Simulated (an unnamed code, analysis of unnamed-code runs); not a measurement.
# TaAlO4 (C2/m), nudged elastic band: V_O hop (2.5 Å) (q = 0), part 2 of 3

How high is the barrier when O changes place in TaAlO4 (C2/m)? The case: V_O hop (2.5 Å), charge 0, in a cell of 48 host atoms with 1 O taken out.

unnamed code; plane-wave PAW DFT, LDA; nudged elastic band between two relaxed defect structures.

So far: The starting structure; Relaxation of the start point, charge 0; Relaxation of the end point, charge 0.

### Step 4. Nudged elastic band, charge 0

5 movable images are laid between the ends on straight lines. Each image feels the true force across the path and a spring force along it. The highest image is set to climb to the top of the path.

This step: plane-wave PAW DFT, LDA; nudged elastic band between two relaxed defect structures.

Input file q0.neb/input.yaml:

```yaml
crystal:
  lattice:
    - [-1.95138911, 3.74990733, 6.0985647]
    - [10.10038375, 0.0, 6.1005977]
    - [12.05177286, 3.74990733, 0.00203299]
  atoms:
    - { symbol: Ta, position: [0.06371634, 0.16885518, 0.43640914] }
    - { symbol: Ta, position: [0.06334086, 0.16770758, 0.93681205] }
    - { symbol: Ta, position: [0.56295437, 0.66822593, 0.43718402] }
    - { symbol: Ta, position: [0.56368125, 0.66891, 0.93635465] }
    - { symbol: Ta, position: [0.43612649, 0.33216451, 0.0619071] }
    - { symbol: Ta, position: [0.43532868, 0.33534412, 0.56477882] }
    - { symbol: Ta, position: [0.93665952, 0.83168077, 0.06343676] }
    - { symbol: Ta, position: [0.93831194, 0.82998608, 0.56408371] }
    - { symbol: Al, position: [0.31186234, 0.51073701, 0.19080213] }
    - { symbol: Al, position: [0.31449099, 0.50638795, 0.68573732] }
    - { symbol: Al, position: [0.81022672, 0.00999866, 0.18996736] }
    - { symbol: Al, position: [0.80930066, 0.01331557, 0.68823561] }
    - { symbol: Al, position: [0.18854273, 0.98922341, 0.30925963] }
    - { symbol: Al, position: [0.1909893, 0.99153532, 0.80909536] }
    - { symbol: Al, position: [0.68940536, 0.48934663, 0.31065113] }
    - { symbol: Al, position: [0.69092661, 0.48682928, 0.81166401] }
    - { symbol: O, position: [0.28117806, 0.92167476, 0.21912111] }
    - { symbol: O, position: [0.28242596, 0.92577148, 0.7176607] }
    - { symbol: O, position: [0.78212281, 0.42291202, 0.21794743] }
    - { symbol: O, position: [0.78101888, 0.42182352, 0.71900176] }
    - { symbol: O, position: [0.21921594, 0.57558289, 0.28584809] }
    - { symbol: O, position: [0.21887801, 0.57601191, 0.78133447] }
    - { symbol: O, position: [0.71955668, 0.07759996, 0.28066647] }
    - { symbol: O, position: [0.71426375, 0.08052957, 0.78085764] }
    - { symbol: O, position: [0.40408685, 0.46364446, 0.09473937] }
    - { symbol: O, position: [0.90533958, 0.96397246, 0.09476646] }
    - { symbol: O, position: [0.90541402, 0.96235334, 0.59603319] }
    - { symbol: O, position: [0.09783419, 0.0356639, 0.40550433] }
    - { symbol: O, position: [0.09494513, 0.03608535, 0.90518351] }
    - { symbol: O, position: [0.59282248, 0.53504391, 0.40722272] }
    - { symbol: O, position: [0.59460181, 0.53887622, 0.90229153] }
    - { symbol: O, position: [0.30973875, 0.16351915, 0.19394002] }
    - { symbol: O, position: [0.30405559, 0.17254708, 0.69606991] }
    - { symbol: O, position: [0.80705872, 0.66664136, 0.19300517] }
    - { symbol: O, position: [0.80626765, 0.6669981, 0.69048789] }
    - { symbol: O, position: [0.19282861, 0.33457136, 0.30757679] }
    - { symbol: O, position: [0.19416165, 0.33242141, 0.80606275] }
    - { symbol: O, position: [0.69420761, 0.83143993, 0.30599288] }
    - { symbol: O, position: [0.6925242, 0.83488073, 0.80722913] }
    - { symbol: O, position: [0.06137592, 0.79609959, 0.43900835] }
    - { symbol: O, position: [0.05997959, 0.79811953, 0.94012668] }
    - { symbol: O, position: [0.56256797, 0.3012114, 0.43750433] }
    - { symbol: O, position: [0.5612226, 0.29626598, 0.93885646] }
    - { symbol: O, position: [0.4394642, 0.70412637, 0.05966857] }
    - { symbol: O, position: [0.43878155, 0.6978867, 0.56141063] }
    - { symbol: O, position: [0.93972218, 0.20288695, 0.06049231] }
    - { symbol: O, position: [0.94039153, 0.20318842, 0.56061321] }
basis:
  ecutwfc: 420
  xc_grid: 2
hamiltonian:
  xc: lda
kpoints:
  mp_grid: { grid: [1, 1, 1] }
scf:
  occupations: { method: fixed }
  max_iter: 60
output:
  forces: true
neb:
  images: 5
  f_tol: 0.05
  climbing: true
  initial_path: linear
  max_iterations: 45
  order_check: false
  final_atoms:
    - { symbol: Ta, position: [0.06244586, 0.17046762, 0.43540322] }
    - { symbol: Ta, position: [0.06412316, 0.16870078, 0.93604402] }
    - { symbol: Ta, position: [0.56541495, 0.66490938, 0.43476573] }
[... 2 atom lines left out ...]
    - { symbol: Ta, position: [0.43780123, 0.33209003, 0.56235636] }
[... 3 atom lines left out ...]
    - { symbol: Al, position: [0.31132142, 0.51110405, 0.68881924] }
[... 4 atom lines left out ...]
    - { symbol: Al, position: [0.68609819, 0.49408819, 0.31397513] }
[... 1 atom line left out ...]
    - { symbol: O, position: [0.2864747, 0.91968396, 0.21867695] }
[... 2 atom lines left out ...]
    - { symbol: O, position: [0.78149321, 0.42468299, 0.71368675] }
    - { symbol: O, position: [0.21971514, 0.57854064, 0.28055506] }
[... 2 atom lines left out ...]
    - { symbol: O, position: [0.71958777, 0.07865642, 0.78043155] }
[... 5 atom lines left out ...]
    - { symbol: O, position: [0.40785476, 0.46527613, 0.59230214] }
[... 2 atom lines left out ...]
    - { symbol: O, position: [0.30657979, 0.16885471, 0.69357246] }
[... 8 atom lines left out ...]
    - { symbol: O, position: [0.561991, 0.30246737, 0.43813487] }
[... 2 atom lines left out ...]
    - { symbol: O, position: [0.43820964, 0.69917869, 0.56194385] }
[... 1 atom line left out ...]
    - { symbol: O, position: [0.93942134, 0.20421098, 0.5605868] }
```

On the command line:

```
$ dft run input.yaml --threads 4 --pin off --max-ram 7536MiB --backend cpu --events-out ev --progress --plain --runs-dir out
```

Numbers of over 12 decimals in the logs are rounded to 6 here.

Output:

```text
[...]
Warning: neb: disabling space-group detection — the band's intermediate images generally break the endpoint symmetry, so no spatial operation reduces the k-mesh or symmetrises the density, except that a semilocal band can use its path's symmetry ahead of [...]
[...]
parallel-image band execution: 4 concurrent image workers
NEB image 0
Crystal: 47 atoms, lattice volume = 551.255 Å³
Basis set: ecut = 420 eV, 10815 PW (Γ), exchange–correlation on 100×160×180 points (8 copies of the dense FFT grid, shifted against one another)
Bands: 204, of which v1, the nominal top of the filled ones, is band 157 counted from 1 (156 counted from 0)
Symmetry: 1 space group operations
k-points: 1
[...]
SCF iter   1: F=—  HF=-98839.007979 eV  |F-HF|=—  |Δ(HF+E_count)|=         —  Δρ=2.07e-2  dr2=2.37e0  ethr=1.77e-3  ⟨swp⟩=6.0  Hψ=744  notcnv=0  defer=45
[...]
SCF iter  11: F=-98838.439215 eV  HF=-98838.439215 eV  |F-HF|=2.07e-9  |Δ(HF+E_count)|=   2.47e-8  Δρ=1.87e-6  dr2=2.67e-8  ethr=3.18e-11  ⟨swp⟩=4.0  Hψ=612  notcnv=0
SCF 1 converged in 11 iterations: F = -98838.439215 eV  dr2 = 2.67e-8
[...]
NSCF: frozen V_eff on 1 k-points
NEB image 6
SCF iter   1: F=—  HF=-98839.007186 eV  |F-HF|=—  |Δ(HF+E_count)|=         —  Δρ=2.07e-2  dr2=2.37e0  ethr=1.77e-3  ⟨swp⟩=6.0  Hψ=744  notcnv=0  defer=45
[...]
SCF iter  11: F=-98838.439201 eV  HF=-98838.439201 eV  |F-HF|=2.10e-9  |Δ(HF+E_count)|=   2.51e-8  Δρ=1.86e-6  dr2=2.64e-8  ethr=3.18e-11  ⟨swp⟩=4.0  Hψ=612  notcnv=0
SCF 2 converged in 11 iterations: F = -98838.439201 eV  dr2 = 2.64e-8
[...]
NEB end point (image 0): max|allowed force component| = 1.199e-2 eV/Å (the criterion of neb.relax_end_points is 1.000e-2)
NEB end point (image 6): max|allowed force component| = 1.470e-2 eV/Å (the criterion of neb.relax_end_points is 1.000e-2)
NEB image 1
SCF iter   1: F=—  HF=-98837.489030 eV  |F-HF|=—  |Δ(HF+E_count)|=         —  Δρ=2.09e-2  dr2=2.58e0  ethr=1.77e-3  ⟨swp⟩=6.0  Hψ=764  notcnv=0  defer=45
[...]
SCF iter  11: F=-98836.844916 eV  HF=-98836.844916 eV  |F-HF|=6.96e-9  |Δ(HF+E_count)|=   1.80e-8  Δρ=2.85e-6  dr2=5.01e-8  ethr=3.18e-11  ⟨swp⟩=3.0  Hψ=739  notcnv=0
SCF 3 converged in 11 iterations: F = -98836.844916 eV  dr2 = 5.01e-8
NEB image 2
SCF iter   1: F=—  HF=-98833.879581 eV  |F-HF|=—  |Δ(HF+E_count)|=         —  Δρ=2.13e-2  dr2=2.81e0  ethr=1.77e-3  ⟨swp⟩=5.0  Hψ=656  notcnv=0  defer=43
[...]
SCF iter  11: F=-98833.163958 eV  HF=-98833.163958 eV  |F-HF|=5.52e-9  |Δ(HF+E_count)|=   2.80e-8  Δρ=3.04e-6  dr2=5.78e-8  ethr=3.18e-11  ⟨swp⟩=3.0  Hψ=752  notcnv=0
SCF 4 converged in 11 iterations: F = -98833.163958 eV  dr2 = 5.78e-8
NEB image 3
SCF iter   1: F=—  HF=-98831.671386 eV  |F-HF|=—  |Δ(HF+E_count)|=         —  Δρ=2.14e-2  dr2=2.59e0  ethr=1.77e-3  ⟨swp⟩=5.0  Hψ=704  notcnv=0  defer=42
[...]
SCF iter  11: F=-98830.982080 eV  HF=-98830.982080 eV  |F-HF|=2.66e-9  |Δ(HF+E_count)|=   4.66e-8  Δρ=2.15e-6  dr2=3.42e-8  ethr=3.18e-11  ⟨swp⟩=3.0  Hψ=677  notcnv=0
SCF 5 converged in 11 iterations: F = -98830.982080 eV  dr2 = 3.42e-8
NEB image 4
SCF iter   1: F=—  HF=-98833.881586 eV  |F-HF|=—  |Δ(HF+E_count)|=         —  Δρ=2.13e-2  dr2=2.80e0  ethr=1.77e-3  ⟨swp⟩=5.0  Hψ=656  notcnv=0  defer=43
[...]
SCF iter  11: F=-98833.167118 eV  HF=-98833.167118 eV  |F-HF|=6.21e-9  |Δ(HF+E_count)|=   2.86e-8  Δρ=3.07e-6  dr2=5.85e-8  ethr=3.18e-11  ⟨swp⟩=3.0  Hψ=752  notcnv=0
SCF 6 converged in 11 iterations: F = -98833.167118 eV  dr2 = 5.85e-8
NEB image 5
SCF iter   1: F=—  HF=-98837.488927 eV  |F-HF|=—  |Δ(HF+E_count)|=         —  Δρ=2.09e-2  dr2=2.57e0  ethr=1.77e-3  ⟨swp⟩=6.0  Hψ=764  notcnv=0  defer=45
[...]
SCF iter  11: F=-98836.846328 eV  HF=-98836.846328 eV  |F-HF|=7.26e-9  |Δ(HF+E_count)|=   1.85e-8  Δρ=2.85e-6  dr2=4.98e-8  ethr=3.18e-11  ⟨swp⟩=3.0  Hψ=739  notcnv=0
SCF 7 converged in 11 iterations: F = -98836.846328 eV  dr2 = 4.98e-8
NEB iter   1: max|band force component| = 1.391e1 eV/Å  barrier→ = 7.4571 eV  barrier← = 7.4571 eV  Δτ_max = 0.1878 Å  (77 SCF iters)
NEB image 1
[...]
SCF iter  10: F=-98837.763429 eV  HF=-98837.763429 eV  |F-HF|=7.04e-9  |Δ(HF+E_count)|=   2.56e-8  Δρ=2.57e-6  dr2=4.26e-8  ethr=3.18e-11  ⟨swp⟩=4.0  Hψ=610  notcnv=0
SCF 8 converged in 10 iterations: F = -98837.763429 eV  dr2 = 4.26e-8
NEB image 2
[...]
SCF iter  10: F=-98835.867641 eV  HF=-98835.867641 eV  |F-HF|=5.02e-9  |Δ(HF+E_count)|=   9.43e-8  Δρ=3.60e-6  dr2=8.05e-8  ethr=3.18e-11  ⟨swp⟩=3.0  Hψ=771  notcnv=0
SCF 9 converged in 10 iterations: F = -98835.867641 eV  dr2 = 8.05e-8
NEB image 3
[...]
SCF iter  10: F=-98834.534855 eV  HF=-98834.534855 eV  |F-HF|=3.84e-8  |Δ(HF+E_count)|=   5.56e-8  Δρ=3.83e-6  dr2=8.99e-8  ethr=3.18e-11  ⟨swp⟩=5.0  Hψ=637  notcnv=0
SCF 10 converged in 10 iterations: F = -98834.534855 eV  dr2 = 8.99e-8
NEB image 4
[...]
SCF iter  10: F=-98835.874176 eV  HF=-98835.874176 eV  |F-HF|=5.08e-9  |Δ(HF+E_count)|=   9.37e-8  Δρ=3.60e-6  dr2=8.07e-8  ethr=3.18e-11  ⟨swp⟩=3.0  Hψ=771  notcnv=0
SCF 11 converged in 10 iterations: F = -98835.874176 eV  dr2 = 8.07e-8
NEB image 5
[...]
SCF iter  10: F=-98837.766526 eV  HF=-98837.766526 eV  |F-HF|=6.97e-9  |Δ(HF+E_count)|=   2.60e-8  Δρ=2.58e-6  dr2=4.26e-8  ethr=3.18e-11  ⟨swp⟩=4.0  Hψ=610  notcnv=0
SCF 12 converged in 10 iterations: F = -98837.766526 eV  dr2 = 4.26e-8
NEB iter   2: max|band force component| = 3.962e0 eV/Å  barrier→ = 3.9044 eV  barrier← = 3.9043 eV  Δτ_max = 0.0748 Å  (50 SCF iters)
NEB image 1
[...]
SCF iter   8: F=-98837.850649 eV  HF=-98837.850649 eV  |F-HF|=4.22e-8  |Δ(HF+E_count)|=   2.01e-8  Δρ=4.03e-6  dr2=9.46e-8  ethr=3.18e-11  ⟨swp⟩=5.0  Hψ=639  notcnv=0
SCF 13 converged in 8 iterations: F = -98837.850649 eV  dr2 = 9.46e-8
NEB image 2
[...]
SCF iter   9: F=-98836.073034 eV  HF=-98836.073034 eV  |F-HF|=2.17e-9  |Δ(HF+E_count)|=   2.92e-8  Δρ=2.20e-6  dr2=3.51e-8  ethr=3.18e-11  ⟨swp⟩=4.0  Hψ=636  notcnv=0
SCF 14 converged in 9 iterations: F = -98836.073034 eV  dr2 = 3.51e-8
NEB image 3
[...]
SCF iter   9: F=-98834.988723 eV  HF=-98834.988723 eV  |F-HF|=9.44e-9  |Δ(HF+E_count)|=   1.33e-7  Δρ=3.24e-6  dr2=7.55e-8  ethr=3.18e-11  ⟨swp⟩=3.0  Hψ=769  notcnv=0
SCF 15 converged in 9 iterations: F = -98834.988723 eV  dr2 = 7.55e-8
NEB image 4
[...]
NEB iter   3: max|band force component| = 1.108e0 eV/Å  barrier→ = 3.4505 eV  barrier← = 3.4505 eV  Δτ_max = 0.0663 Å  (43 SCF iters)
[...]
NEB iter   4: max|band force component| = 5.805e-1 eV/Å  barrier→ = 3.3010 eV  barrier← = 3.3010 eV  Δτ_max = 0.0293 Å  (45 SCF iters)
[...]
NEB iter   5: max|band force component| = 4.149e-1 eV/Å  barrier→ = 3.2665 eV  barrier← = 3.2665 eV  CI = image 3  Δτ_max = 0.0415 Å  (40 SCF iters)
[...]
NEB iter   6: max|band force component| = 2.019e-1 eV/Å  barrier→ = 3.2503 eV  barrier← = 3.2502 eV  CI = image 3  Δτ_max = 0.0145 Å  (41 SCF iters)
[...]
NEB iter   7: max|band force component| = 8.449e-2 eV/Å  barrier→ = 3.2450 eV  barrier← = 3.2450 eV  CI = image 3  Δτ_max = 0.0061 Å  (38 SCF iters)
NEB image 1
[...]
SCF iter   6: F=-98837.882021 eV  HF=-98837.882021 eV  |F-HF|=3.11e-8  |Δ(HF+E_count)|=   9.18e-8  Δρ=3.13e-6  dr2=6.02e-8  ethr=3.18e-11  ⟨swp⟩=3.0  Hψ=740  notcnv=0
SCF 38 converged in 6 iterations: F = -98837.882021 eV  dr2 = 6.02e-8
NEB image 2
[...]
SCF iter   7: F=-98836.140937 eV  HF=-98836.140937 eV  |F-HF|=6.14e-9  |Δ(HF+E_count)|=   1.38e-8  Δρ=1.59e-6  dr2=1.82e-8  ethr=3.18e-11  ⟨swp⟩=4.0  Hψ=596  notcnv=0
SCF 39 converged in 7 iterations: F = -98836.140937 eV  dr2 = 1.82e-8
NEB image 3
[...]
SCF iter   6: F=-98835.196239 eV  HF=-98835.196239 eV  |F-HF|=1.74e-8  |Δ(HF+E_count)|=   1.92e-7  Δρ=3.81e-6  dr2=7.38e-8  ethr=3.18e-11  ⟨swp⟩=3.0  Hψ=773  notcnv=0
SCF 40 converged in 6 iterations: F = -98835.196239 eV  dr2 = 7.38e-8
NEB image 4
[...]
SCF iter   7: F=-98836.143045 eV  HF=-98836.143045 eV  |F-HF|=5.97e-9  |Δ(HF+E_count)|=   1.40e-8  Δρ=1.59e-6  dr2=1.82e-8  ethr=3.18e-11  ⟨swp⟩=4.0  Hψ=596  notcnv=0
SCF 41 converged in 7 iterations: F = -98836.143045 eV  dr2 = 1.82e-8
NEB image 5
[...]
SCF iter   6: F=-98837.885608 eV  HF=-98837.885608 eV  |F-HF|=3.23e-8  |Δ(HF+E_count)|=   9.14e-8  Δρ=3.17e-6  dr2=6.18e-8  ethr=3.18e-11  ⟨swp⟩=3.0  Hψ=740  notcnv=0
SCF 42 converged in 6 iterations: F = -98837.885608 eV  dr2 = 6.18e-8
NEB image 1
[...]
NEB image 2
[...]
NEB image 4
[...]
NEB image 5
[...]
NEB image 3
[...]
the band table was solved once a step of the walk had ended and its energy, with any forces and stress, was formed, with the checks that follow a solve (967 applications of the Hamiltonian). They found nothing against the state; [...]
NEB iter   8: max|band force component| = 3.660e-2 eV/Å  barrier→ = 3.2430 eV  barrier← = 3.2430 eV  CI = image 3  Δτ_max = 0.0000 Å  (32 SCF iters)
SCF converged after 6 iterations
Free energy (F): -98835.196239 eV
[...]
Internal energy: -98835.196239 eV  (E = F + TS)
E sigma→0 (E₀):  -98835.196239 eV
Fermi energy:    10.579856 eV
[...]
--- Forces (eV/Å), atoms counted from 1 ---
  atom   1  Ta     0.00460097    -0.00945740    -0.00843596
  atom   2  Ta     0.00682305     0.00016404     0.00489095
  atom   3  Ta     0.00643430     0.00014207    -0.03666724
  [... 2 atoms left out ...]
  atom   6  Ta    -0.00673454    -0.00024593     0.03355932
  [... 3 atoms left out ...]
  atom  10  Al    -0.00179476    -0.00000863    -0.00310804
  [... 4 atoms left out ...]
  atom  15  Al     0.00075064    -0.00002805     0.00331706
  [... 1 atom left out ...]
  atom  17  O     -0.00272135     0.01280104     0.00075046
  [... 2 atoms left out ...]
  atom  20  O     -0.00265315    -0.01292987     0.00075551
  atom  21  O      0.00267076     0.01313492    -0.00088915
  [... 2 atoms left out ...]
  atom  24  O      0.00267261    -0.01285249    -0.00085672
  [... 5 atoms left out ...]
  atom  30  O      0.00126985     0.00000641     0.00189505
  [... 14 atoms left out ...]
  atom  45  O      0.00477136    -0.00001457     0.00553662
  [... 2 atoms left out ...]
  max |Σ_I F_I| component: 2.34e-6 eV/Å
--- Band table (eV) ---
[...]
this run last wrote the band of iteration 8 to <dir>
--- NEB band (7 images, 8 band iterations, 366 SCF iterations) ---
  forward barrier  = 3.242976 eV
  backward barrier = 3.242962 eV
  climbing image's point = of an order that was not read
  energies are F+E_penalty+E_count in eV, relative to image 0
  image     s (Å)  Δ vs image 0  max|band force component| (eV/Å)
      0    0.0000      0.000000                                 —
      1    0.5192      0.557194                          2.462e-2
      2    1.0383      2.298278                          2.929e-2
  *   3    1.5573      3.242976                          3.660e-2
      4    2.0771      2.296170                          3.022e-2
      5    2.5971      0.553607                          2.472e-2
      6    3.1173      0.000014                                 —
  climbing-image geometry (image 3):
  cell:  # Å, volume = 551.2550 Å³
    - [-1.95138911, 3.74990733, 6.0985647]
    - [10.10038375, 0.0, 6.1005977]
    - [12.05177286, 3.74990733, 0.00203299]
  atoms:
    - { symbol: Ta, position: [0.067399, 0.166229, 0.437415] }
    - { symbol: Ta, position: [0.067419, 0.170111, 0.932730] }
    - { symbol: Ta, position: [0.576360, 0.694842, 0.423790] }
    - { symbol: Ta, position: [0.562722, 0.670906, 0.932738] }
    - { symbol: Ta, position: [0.438055, 0.329467, 0.066775] }
    - { symbol: Ta, position: [0.424422, 0.305524, 0.575710] }
    - { symbol: Ta, position: [0.933359, 0.830265, 0.066774] }
    - { symbol: Ta, position: [0.933368, 0.834154, 0.562088] }
    - { symbol: Al, position: [0.311318, 0.510511, 0.191048] }
    - { symbol: Al, position: [0.304286, 0.512332, 0.695859] }
    - { symbol: Al, position: [0.817164, 0.019716, 0.182980] }
    - { symbol: Al, position: [0.809086, 0.012743, 0.688816] }
    - { symbol: Al, position: [0.191693, 0.987629, 0.310695] }
    - { symbol: Al, position: [0.183616, 0.980666, 0.816521] }
    - { symbol: Al, position: [0.696476, 0.488048, 0.303661] }
    - { symbol: Al, position: [0.689451, 0.489871, 0.808453] }
    - { symbol: O, position: [0.287791, 0.939584, 0.208006] }
    - { symbol: O, position: [0.278162, 0.918011, 0.721975] }
    - { symbol: O, position: [0.787430, 0.427912, 0.212707] }
    - { symbol: O, position: [0.792141, 0.435234, 0.712357] }
    - { symbol: O, position: [0.208634, 0.565148, 0.287140] }
    - { symbol: O, position: [0.213331, 0.572451, 0.786813] }
    - { symbol: O, position: [0.722611, 0.082368, 0.277532] }
    - { symbol: O, position: [0.712992, 0.060790, 0.791500] }
    - { symbol: O, position: [0.410344, 0.459290, 0.100373] }
    - { symbol: O, position: [0.910692, 0.970856, 0.089449] }
    - { symbol: O, position: [0.899764, 0.969869, 0.589795] }
    - { symbol: O, position: [0.101011, 0.030495, 0.409724] }
    - { symbol: O, position: [0.090082, 0.029521, 0.910059] }
    - { symbol: O, position: [0.500404, 0.500184, 0.499733] }
    - { symbol: O, position: [0.590419, 0.541088, 0.899131] }
    - { symbol: O, position: [0.317933, 0.155669, 0.206166] }
    - { symbol: O, position: [0.288333, 0.156161, 0.711800] }
    - { symbol: O, position: [0.799764, 0.667903, 0.200373] }
    - { symbol: O, position: [0.793980, 0.679622, 0.682213] }
    - { symbol: O, position: [0.206784, 0.320763, 0.317288] }
    - { symbol: O, position: [0.201023, 0.332467, 0.799121] }
    - { symbol: O, position: [0.712431, 0.844230, 0.287712] }
    - { symbol: O, position: [0.682846, 0.844701, 0.793352] }
    - { symbol: O, position: [0.061565, 0.797641, 0.439641] }
    - { symbol: O, position: [0.058402, 0.793507, 0.941732] }
    - { symbol: O, position: [0.567198, 0.311464, 0.432938] }
    - { symbol: O, position: [0.560503, 0.298702, 0.938580] }
    - { symbol: O, position: [0.440270, 0.701675, 0.060925] }
    - { symbol: O, position: [0.433574, 0.688901, 0.566572] }
    - { symbol: O, position: [0.942375, 0.206875, 0.057771] }
    - { symbol: O, position: [0.939211, 0.202735, 0.559866] }
```

Run time: 2.7 min. Hardware: 4 threads of Arm Neoverse V2, shared host; peak memory 1.9 GiB.

Images along the path:

| image | path (Å) | energy (eV) | O30: x, y, z (Å) |
| --- | --- | --- | --- |
| 0 | 0.000 | 0.0000 | 9.155, 3.750, 6.880 |
| 1 | 0.519 | 0.5572 | 9.376, 3.750, 6.673 |
| 2 | 1.038 | 2.2983 | 9.749, 3.750, 6.420 |
| 3 | 1.557 | 3.2430 | 10.098, 3.750, 6.104 |
| 4 | 2.077 | 2.2962 | 10.449, 3.750, 5.788 |
| 5 | 2.597 | 0.5536 | 10.822, 3.750, 5.534 |
| 6 | 3.117 | 0.0000 | 11.042, 3.750, 5.327 |

Numbers from this step:

| Quantity | Value |
| --- | --- |
| free energy | -98835.1962 eV |
| barrier forward | 3.243 eV |
| barrier backward | 3.243 eV |
| end less start | 1.38e-5 eV |
| hop length | 2.444 Å |

Track of the atom that was set to move:

| image | x (Å) | y (Å) | z (Å) | nearest neighbour | distance (Å) |
| --- | --- | --- | --- | --- | --- |
| 0 | 9.155 | 3.75 | 6.88 | Al | 1.84 |
| 1 | 9.376 | 3.75 | 6.673 | Ta | 1.849 |
| 2 | 9.749 | 3.75 | 6.42 | Ta | 1.798 |
| 3 | 10.1 | 3.75 | 6.104 | Ta | 1.881 |
| 4 | 10.45 | 3.75 | 5.788 | Ta | 1.798 |
| 5 | 10.82 | 3.75 | 5.534 | Ta | 1.849 |
| 6 | 11.04 | 3.75 | 5.327 | Al | 1.841 |

The band met its tolerance of 0.05 eV/Å after 8 iterations, with image 3 on top (the start counts as 0). O30, which moves farthest between the ends, has 1 Al at 1.84 Å and 1 Ta at 1.87 Å nearest at the start and 2 Ta at 1.88 Å at the top.

(Part 2 of 3 ends here.)

[Logs are printed without paths, hosts, clocks, repeated set-up lines and the standing remarks that a program may print on its own settings, such as how far it seeks lower states.]

[Hosts, paths, dates, database ids (printed as entryN), source tags and the programs' standing remarks are cut or masked in the printed files.]
